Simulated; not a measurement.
# InAs (F-43m): free strain along [111] against strain, fitted and tested on a withheld row

The database entry behind the starting cell differs from later determinations by our own check (about 0.4 % short), so it need not match the best structure at ambient conditions.

System: InAs (F-43m), 1 As and 1 In in the cell. From the study “InAs (F-43m): modes against biaxial strain in the (111) plane”.

Method: DFT r2SCAN, scalar-relativistic, plane waves, PAW; PAW set soft_1. Settings shared by all rows: cutoff 500 eV, Gaussian occupations, smearing width 0.01 eV. 1 further member of the series met a limit of time or did not converge and is missing. The PAW files were made for PBE; the program adapts parts of them to the functional of the run, but their partial waves stay those of PBE, an approximation that was not tested in this session. Only the zone centre was solved, so an instability at another wavevector cannot show here. The k mesh is shifted off Γ, so the gap on the mesh misses a band edge that lies there. The shift also lowers the symmetry that the program can use, which splits degenerate modes slightly; labels are left out.

Stress is positive in compression; energies are extrapolated to zero smearing, and E0 is that at rest; the edges not held and the atoms are relaxed in each cell; all runs use 12×12×12 k points and Gaussian smearing of 0.01 eV.

Results; the value marked ? is withheld:

```
strain (%)  free strain along [111] (%)
        -3                        1.823
        -2                        1.193
        -1                            ?
         0                        0.000
         1                       -0.577
         2                       -1.132
         3                       -1.668
         4                       -2.188
```

**Question.** What free strain along [111] should the row at strain = -1 % hold? Fit a suitable law to the other rows.

**Law.** A free edge answers a strain in proportion at first, so a cubic holds the ratio and its change. In symbols, y = c0 + c1 x + c2 x² + c3 x³, both in %, with free strain along [111] in %.

**Fit.** Least squares on 7 rows gives c0 = -0.0032038, c1 = -0.58155, c2 = 0.0088883 and c3 = -1.5799e-5.

```
strain (%)  computed      fit  computed − fit
        -3     1.823   1.8219          0.0011
        -2     1.193   1.1956         -0.0026
         0     0.000  -0.0032          0.0032
         1    -0.577  -0.5759         -0.0011
         2    -1.132  -1.1309         -0.0011
         3    -1.668  -1.6683          0.0003
         4    -2.188  -2.1882          0.0002
```

At zero strain the ratio is −c1 = 0.582, the biaxial relaxation ratio of this plane.

**Prediction.** At strain = -1 % the law predicts 0.5873 %. The computed value is 0.581 %, 0.0063 below the prediction (1.1 % of it). The row lies between fitted rows, so this is an interpolation. The miss is 3.6 times the rms residual of the fit, 0.0017.

Measured cost of this study's runs, whether or not they are used above (r2SCAN, InAs, 2 atoms, cutoff 500 eV), all on 4 threads of Arm Neoverse V2, shared host:

| run | k-mesh | runs | wall time |
| --- | --- | --- | --- |
| cell relaxation | 10×10×10 | 1 | 15 s |
| cell relaxation | 12×12×12 | 8 | 23 to 54 s each |
| DFPT phonons | 12×12×12 | 8 | 1.9 to 2.1 min each |

[Logs are printed without paths, hosts, clocks, repeated set-up lines and the standing remarks that a program may print on its own settings, such as how far it seeks lower states.]

[Hosts, paths, dates, database ids (printed as entryN), source tags and the programs' standing remarks are cut or masked in the printed files.]
